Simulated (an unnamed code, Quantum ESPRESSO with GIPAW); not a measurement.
# C_Q, η_Q and the second-order shift of 17O in Li2Si2O5

A plane-wave PAW calculation (PBEsol, the unnamed code) gives this electric field gradient, in 10²¹ V/m² and Cartesian axes, at one O site of Li2Si2O5 (atom 7; bridging Si-O-Si, 129°; 3 neighbours; site symmetry 1):

```
      1.6859        1.1089        4.5949
      1.1089       -6.0249       -0.8689
      4.5949       -0.8689        4.3390
```

17O has spin 5/2, Q = -0.02558 barn and |γ|/2π = 5.7742 MHz/T. The cell is the Ccc2 form of a database entry, atoms relaxed, static and at 0 K. 

**Task.** Find C_Q, η_Q and ν_Q, and the shift and width of the central transition under fast MAS at 9.4 T and 14.1 T.

1. The tensor is symmetric and traceless. Its eigenvalues, ordered by size, are V_xx = -1.3461, V_yy = -6.4490 and V_zz = 7.7951.

2. η_Q = (V_xx − V_yy)/V_zz = 0.655.

3. C_Q = eQV_zz/h. One unit of 10²¹ V/m² with one barn gives 24.18 MHz, so C_Q = 24.18 × −0.02558 × 7.7951 = -4.821 MHz. A spectrum shows its size, not its sign.

4. ν_Q = 3C_Q/[2I(2I−1)] = 0.723 MHz in size, and P_Q = |C_Q|√(1 + η²/3) = 5.154 MHz.

5. The resonances lie at ν0 = 54.28 and 81.42 MHz, so ν_Q/ν0 is 0.013 at most and second order holds. The centre of gravity moves by δ_Q = −(3/40)(P_Q/ν0)² F × 10⁶ ppm, with F = [I(I+1) − 3/4]/[I²(2I−1)²] = 0.08: -54.1 ppm at 9.4 T and -24.0 ppm at 14.1 T.

6. Summing the second-order term over orientations gives a full width of 125 ppm (6.8 kHz) and 55.5 ppm (4.5 kHz). In ppm both fall as 1/B²: (9.4/14.1)² = 0.444. The spinning rate must pass the static width for this shape to show cleanly.

Measured cost: 3 s on 4 threads of Arm Neoverse V1, shared host (unnamed code, SCF and fields at the nuclei, PBEsol, Li2Si2O5, 18 atoms, k-mesh 3×3×4, cutoff 420 eV).

[Banner, clock, file and message-heading lines were taken out of the pw.x and gipaw.x logs.]

[Logs are printed without paths, hosts, clocks, repeated set-up lines and the standing remarks that a program may print on its own settings, such as how far it seeks lower states.]

[Hosts, paths, dates, database ids (printed as entryN), source tags and the programs' standing remarks are cut or masked in the printed files.]

[This study's Quantum ESPRESSO runs used a patched development version (8.0dev).]
